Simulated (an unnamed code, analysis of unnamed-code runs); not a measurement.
# Si (Fd-3m): Au_Si, q = −1, part 2 of 2

Aim: the structure, spin and electronic states of Au_Si in Si (Fd-3m) with charge −1. The model is a cell of 64 host atoms with 1 Si taken out and 1 Au put in.

unnamed code; plane-wave PAW DFT, PBE; relaxation and single points of a defect supercell at fixed charge in a uniform background.

So far: Set-up; Relaxation, PBE.

## Step 3: Single point

Level of this step: plane-wave PAW DFT, PBE; single point of a charged defect supercell on the structure relaxed with PBE (unnamed code).

Defect states can disperse in a cell of this size, so the energy is taken again at a 2×2×2 shifted mesh, on the relaxed structure. This run also reports how far each state near the gap is spread, and the spin density at the nuclei.

The sampling is now a 2×2×2 shifted mesh.

File qm1_M2.point/input.yaml:

```yaml
crystal:
  checkpoint: "../qm1_M2.relax_smeared.run"
  host: checkpoint
total_charge: -1
basis:
  ecutwfc: 420
  xc_grid: 2
hamiltonian:
  xc: pbe
kpoints:
  mp_grid: { grid: [2, 2, 2], shift: [0.5, 0.5, 0.5] }
magnetization:
  spin_polarized: true
  initial_magnetization: 2
  spin_locking: { lock_magnetization: hard }
scf:
  occupations: { method: fermi_dirac, width: 0.01 }
  max_iter: 80
output:
  forces: true
  eigenvalues: true
  charged_corrections:
    epsilon: 12.98
    static_epsilon: 12.98
    defect_position: [0.5, 0.5, 0.5]
  eigenstates: { localisation: true }
  populations: true
  efg: {}
checkpoint:
  read: "../qm1_M2.relax_smeared.run"
  write: "../qm1_M2.point.run"
  compress: false
  write_wavefunctions: false
  write_every: 100000
```

Launch:

```console
> dft run input.yaml --threads 4 --pin off --max-ram 8478MiB --backend cpu --events-out ev --progress --plain --runs-dir out
```

Numbers of over 12 decimals in the logs are rounded to 6 here.

Output:

```text
[...]
crystal.checkpoint: the structure is that of <dir>, a `relax` run, at its step 11: its result, under pbe at a charge of -1 e; 64 atoms read, 0 with a starting moment; crystal.structure_sha256 for this input is
Au: output.efg is read without spin–orbit coupling, which moves field gradients at and beside such atoms by some per cent and up to a factor of two; PAW files take it under magnetization.noncollinear and magnetization.spin_orbit
[...]
Crystal: 64 atoms, lattice volume = 1309.210 Å³
Basis set: ecut = 420 eV, 25677 PW (Γ), exchange–correlation on 150×150×150 points (8 copies of the dense FFT grid, shifted against one another)
Bands: 201, of which v1, the nominal top of the filled ones, is band 136 counted from 1 (135 counted from 0)
Symmetry: 1 space group operations
[...]
k-points: 4 of 8 (time reversal used)
[...]
Stability of the state it starts from, as read at its close in the collinear treatment: not read negative (Ritz values of 1 − χ₀K, real part plus size of imaginary part, from 0.89 to 1.3, by its mixing steps under no symmetry); [...]
Starting moments: Σ|m| = 2 μB on 64 of 64 sites; this step starts from the density that it was given
[...]
iter 1 solved again at ethr=6.26e-5 eV; its pass at ethr=3.10e-3 eV (dr2=1.70e-1 eV) is discarded
SCF iter   1: F=—  HF=-53197.353831 eV  |F-HF|=—  |Δ(HF+E_count)|=         —  Δρ=1.54e-3 (↑1.48e-3 ↓1.54e-3)  dr2=1.61e-1  dr2_m=3.61e-3  M=2.000 μB ∫|m|=2.050 μB  β_m=0.30  ethr=6.26e-5  ⟨swp⟩=9.6  Hψ=11971  notcnv=0  defer=16
[...]
spin=Collinear: Resta preconditioning applied to the charge; magnetization (m = ρ↑ − ρ↓) channel mixes plain (no charge-response kernel on spin).
SCF iter   2: F=—  HF=-53197.339222 eV  |F-HF|=—  |Δ(HF+E_count)|=   1.46e-2  Δρ=1.12e-3 (↑1.07e-3 ↓1.12e-3)  dr2=7.96e-2  dr2_m=2.18e-3  M=2.000 μB ∫|m|=2.043 μB  β_m=0.65  ethr=5.92e-5  ⟨swp⟩=1.6  Hψ=1830  notcnv=0  defer=11
[...]
SCF iter   9: F=-53197.330759 eV  HF=-53197.330759 eV  |F-HF|=4.22e-10  |Δ(HF+E_count)|=   1.95e-8  Δρ=1.93e-7 (↑1.80e-7 ↓1.93e-7)  dr2=3.23e-9  dr2_m=5.57e-11  M=2.000 μB ∫|m|=2.031 μB  ethr=9.20e-12  ⟨swp⟩=3.0  Hψ=3584  notcnv=0
SCF 1 converged in 9 iterations: F = -53197.330759 eV  dr2 = 3.23e-9
[...]
SCF converged after 9 iterations
[...]
Magnetization: 2.0000 μB (137.0000 up, 135.0000 down)
Absolute magnetization: 2.0330 μB (∫|ρ↑−ρ↓|, with the PAW one-centre terms)
[...]
Per-site moments (μB) at R_I (Å): [(0.0022824, 0.979739), (0.000900151, 0.975628), (0.000669812, 0.975190), [... 61 left out ...]
Free energy (F): -53197.330759 eV
[...]
Internal energy: -53197.330759 eV  (E = F + TS)
E sigma→0 (E₀):  -53197.330759 eV
Fermi energy:    6.651134 (↑ 6.856035, ↓ 6.433442) eV
[...]
--- Forces (eV/Å), atoms counted from 1 ---
  atom   1  Si     0.00322466    -0.03462946    -0.00714688
  atom   2  Si    -0.02962249     0.04053286     0.02410166
  [... 13 atoms left out ...]
  atom  16  Si     0.33070281    -0.02103808     0.02771247
  [... 6 atoms left out ...]
  atom  23  Si     0.36114543     0.01437829     0.00093643
  [... 10 atoms left out ...]
  atom  34  Si     0.09845409    -0.02759178    -0.04153098
  [... 3 atoms left out ...]
  atom  38  Si    -0.32876657    -0.02904786    -0.03143881
  [... 3 atoms left out ...]
  atom  42  Si    -0.09628490    -0.02412420     0.04428479
  [... 1 atom left out ...]
  atom  44  Si    -0.00236884    -0.02714419     0.09589234
  [... 5 atoms left out ...]
  atom  50  Si    -0.09472552     0.05086131    -0.02838928
  [... 6 atoms left out ...]
  atom  57  Au     0.00543641    -0.04444288    -0.00908036
  atom  58  Si     0.09724922     0.05031155     0.03526388
  [... 2 atoms left out ...]
  atom  61  Si    -0.37160031     0.01065542    -0.00063565
  [... 3 atoms left out ...]
  max |Σ_I F_I| component: 4.72e-6 eV/Å
--- PAW observables at the nuclei: V_zz in 10²¹ V/m², potentials from the cell's mean, atoms counted from 1 ---
  [... 30 lines on atoms farther from the defect left out ...]
  atom  16  Si V_zz =    +0.761771   η = 0.1521   by run symmetry: allowed
            electrostatic potential = -1358.552672 V   contact ρ = 12811.684357 e/Å³   contact ρ_s (e/Å³): all electrons +0.475185, valence +0.478525
  [... 12 lines on atoms farther from the defect left out ...]
  atom  23  Si V_zz =    +0.795367   η = 0.1385   by run symmetry: allowed
[...]
atom  34  Si V_zz =    -0.805464   η = 0.4981   by run symmetry: allowed
[...]
atom  38  Si V_zz =    +0.763284   η = 0.1354   by run symmetry: allowed
[...]
atom  42  Si V_zz =    -0.801278   η = 0.5013   by run symmetry: allowed
[...]
atom  44  Si V_zz =    -0.733035   η = 0.1798   by run symmetry: allowed
[...]
atom  50  Si V_zz =    -0.801085   η = 0.5444   by run symmetry: allowed
[...]
atom  57  Au V_zz =    -9.025843   η = 0.0231   by run symmetry: allowed
[...]
atom  58  Si V_zz =    -0.805026   η = 0.5636   by run symmetry: allowed
[...]
atom  61  Si V_zz =    +0.812244   η = 0.1056   by run symmetry: allowed
[...]
--- Charged-cell corrections in eV (Makov–Payne, q = -1.000 e, ε = 12.980) ---
[...]
E_corr1          = +0.143863  (monopole, q²α_M/2εL)
[...]
--- Band table (eV; the first three rows and the last of 8) ---
[...]
[... further k-points left out ...]
--- Löwdin populations: 64 sites ---
  site symbol       q [e]    m [muB]
     0     Si      3.9760     0.0049
     1     Si      3.9722     0.0010
  [... 13 atoms left out ...]
    15     Si      4.1444     0.2490
  [... 6 atoms left out ...]
    22     Si      4.1454     0.2473
  [... 10 atoms left out ...]
    33     Si      3.9716     0.0191
  [... 3 atoms left out ...]
    37     Si      4.1440     0.2496
  [... 3 atoms left out ...]
    41     Si      3.9715     0.0189
  [... 1 atom left out ...]
    43     Si      3.9687     0.0157
  [... 5 atoms left out ...]
    49     Si      3.9709     0.0181
  [... 6 atoms left out ...]
    56     Au     18.3669     0.1146
    57     Si      3.9707     0.0179
  [... 2 atoms left out ...]
    60     Si      4.1455     0.2471
  [... 3 atoms left out ...]
  spilling = 0.009669 (of n_electrons = 272.000000)
```

The job ended after 3.4 min (4 threads of Arm Neoverse V2, shared host; peak memory 5.2 GiB).

Under PBE at a 2×2×2 shifted mesh the largest force component on this structure is 0.37 eV/Å, so it isn't at rest in these settings.

From eigenstates.tsv, first k-point; energies on the run's zero. The participation number counts the atoms that a state is spread over, of 64; bands count from 0.

| spin | band | energy (eV) | occupation | participation | largest share on | share |
| --- | --- | --- | --- | --- | --- | --- |
| down | 129 | 5.235 | 1.00 | 43.5 | Si1 | 0.06 |
| down | 130 | 5.249 | 1.00 | 44.5 | Si1 | 0.05 |
| down | 131 | 5.385 | 1.00 | 55.0 | Si42 | 0.02 |
| down | 132 | 5.713 | 1.00 | 53.6 | Si7 | 0.03 |
| down | 133 | 5.729 | 1.00 | 52.7 | Si25 | 0.03 |
| down | 134 | 6.160 | 1.00 | 11.2 | Si61 | 0.20 |
| down | 135 | 6.705 | 0.00 | 12.8 | Si38 | 0.19 |
| down | 136 | 6.815 | 0.00 | 13.1 | Au57 | 0.16 |
| down | 137 | 7.122 | 0.00 | 60.9 | Si5 | 0.03 |
| down | 138 | 7.143 | 0.00 | 61.2 | Si2 | 0.02 |
| down | 139 | 7.163 | 0.00 | 61.2 | Si56 | 0.02 |
| up | 131 | 5.367 | 1.00 | 55.1 | Si42 | 0.02 |
| up | 132 | 5.681 | 1.00 | 52.6 | Si7 | 0.03 |
| up | 133 | 5.694 | 1.00 | 51.6 | Si25 | 0.04 |
| up | 134 | 5.957 | 1.00 | 11.4 | Si61 | 0.20 |
| up | 135 | 6.510 | 1.00 | 13.7 | Si38 | 0.18 |
| up | 136 | 6.608 | 1.00 | 13.6 | Au57 | 0.16 |
| up | 137 | 7.104 | 0.00 | 61.2 | Si5 | 0.02 |
| up | 138 | 7.127 | 0.00 | 61.1 | Si26 | 0.02 |
| up | 139 | 7.146 | 0.00 | 61.0 | Si56 | 0.02 |
| up | 140 | 7.553 | 0.00 | 60.5 | Si7 | 0.02 |
| up | 141 | 7.557 | 0.00 | 61.1 | Si8 | 0.02 |

Under PBE at the first k-point of a 2×2×2 shifted mesh, the highest filled state is spin up, spread over 14 of 64 atoms, and the lowest empty one, 0.10 eV above it, is spin down, spread over 13 of 64 atoms.

Löwdin populations of the atoms near the centre, and their excess over far atoms of the same element, which can also hold differences between inequivalent host sites (the log counts sites from 0):

| atom | distance from the centre (Å) | electrons | excess |
| --- | --- | --- | --- |
| Au57 | 0.04 | 18.367 | - |
| Si38 | 2.40 | 4.144 | 0.168 |
| Si16 | 2.40 | 4.144 | 0.169 |
| Si61 | 2.44 | 4.146 | 0.170 |
| Si23 | 2.44 | 4.145 | 0.170 |
| Si42 | 3.81 | 3.971 | -0.004 |
| Si34 | 3.82 | 3.972 | -0.004 |
| Si58 | 3.82 | 3.971 | -0.005 |

The largest moments in the atoms' spheres: Au57 0.12, Si38 0.08, Si16 0.08, Si23 0.08, Si61 0.08, Si33 0.02 μB.

Contact couplings A = (2/3) μ0 ge μB gN μN ρs / (2S h), for each element's most abundant magnetic isotope:

| atom | isotope | distance from the centre (Å) | contact spin density (e/Å³) | A (MHz) |
| --- | --- | --- | --- | --- |
| Si38 | 29Si | 2.40 | 0.493 | -32.4 |
| Si16 | 29Si | 2.40 | 0.475 | -31.3 |
| Si23 | 29Si | 2.44 | 0.420 | -27.7 |
| Si61 | 29Si | 2.44 | 0.411 | -27.1 |
| Au57 | 197Au | 0.04 | -3.31 | -19.0 |
| Si62 | 29Si | 5.96 | 0.133 | -8.8 |
| Si24 | 29Si | 5.96 | 0.131 | -8.6 |
| Si33 | 29Si | 7.72 | 0.129 | -8.5 |
| Si15 | 29Si | 5.94 | 0.124 | -8.2 |
| Si37 | 29Si | 5.95 | 0.124 | -8.1 |

From the caveats of place-levels on the PBE run of this state at a 2×2×2 shifted mesh, each cut to its opening words:

- charge −1 (2 μB): how wide its charge is, is not read beside other atoms or cores, and a band state would take no correction
- charge −1 (2 μB): its displacements don't fall off away from the defect: farther atoms stand 0.016 Å off the host's places

## Step 4: What came out

```yaml
charge: −1
total_moment: 2.00 μB, locked in the input
energy_over_the_lowest_state_of_this_charge_uncorrected: 0.02 eV
energy_gained_in_the_first_finished_relaxation_of_this_state_as_set_up: 1.11 eV, from the randomly displaced start
largest_displacement_from_the_ideal_sites: 0.11 Å
neighbours_of_au57: Si 2.42, Si 2.42, Si 2.42, Si 2.42, Si 3.80, Si 3.81, Si 3.84, Si 3.85 Å
correction_by_place_levels_image_charge_and_alignment_pbe: -0.02 eV
move_of_au57_off_its_site: 0.03 Å
highest_filled_state_at_the_first_k_point: spin up, spread over 14 of 64 atoms
lowest_empty_state_at_the_first_k_point: 0.10 eV above it, spin down, spread over 13 of 64 atoms
```

What this shows: At charge −1 the cell relaxes by 1.11 eV from its start (a figure that depends in part on that start) in its first finished relaxation; after the last one (PBE) atoms stand up to 0.11 Å from the ideal sites; at the first k-point the highest filled state is spread over 14 of 64 atoms and the lowest empty one lies 0.10 eV above it. place-levels (PBE) holds charge −1 at 0 μB (lowest) and 2 μB (0.03 eV over the lowest), and puts (0/−1) at 0.51 eV above the valence top, with a gap of 0.61 eV. Another run of this charge, with another spin or start, lies 0.02 eV lower under PBE at a 2×2×2 shifted mesh, a margin that sampling or further relaxation can turn. The energy fell by 1.107 eV from the randomly displaced start; against the sites as typed, Si61 ends farthest off, by 0.11 Å, once the mean shift is taken out. What this leaves open: PBE makes the gap too small and tends to spread out bound carriers; spin–orbit coupling, which can matter with heavy atoms, is left out; force components of up to 0.37 eV/Å remain in a run at the final settings.

[Logs are printed without paths, hosts, clocks, repeated set-up lines and the standing remarks that a program may print on its own settings, such as how far it seeks lower states.]

[Hosts, paths, dates, database ids (printed as entryN), source tags and the programs' standing remarks are cut or masked in the printed files.]

[A defect's name tells the site on which it was built; relaxed atoms can leave that site.]

[For some hosts the program warned that the k-mesh of the response run may be too coarse for force constants and the static dielectric constant; such warnings are not shown here.]
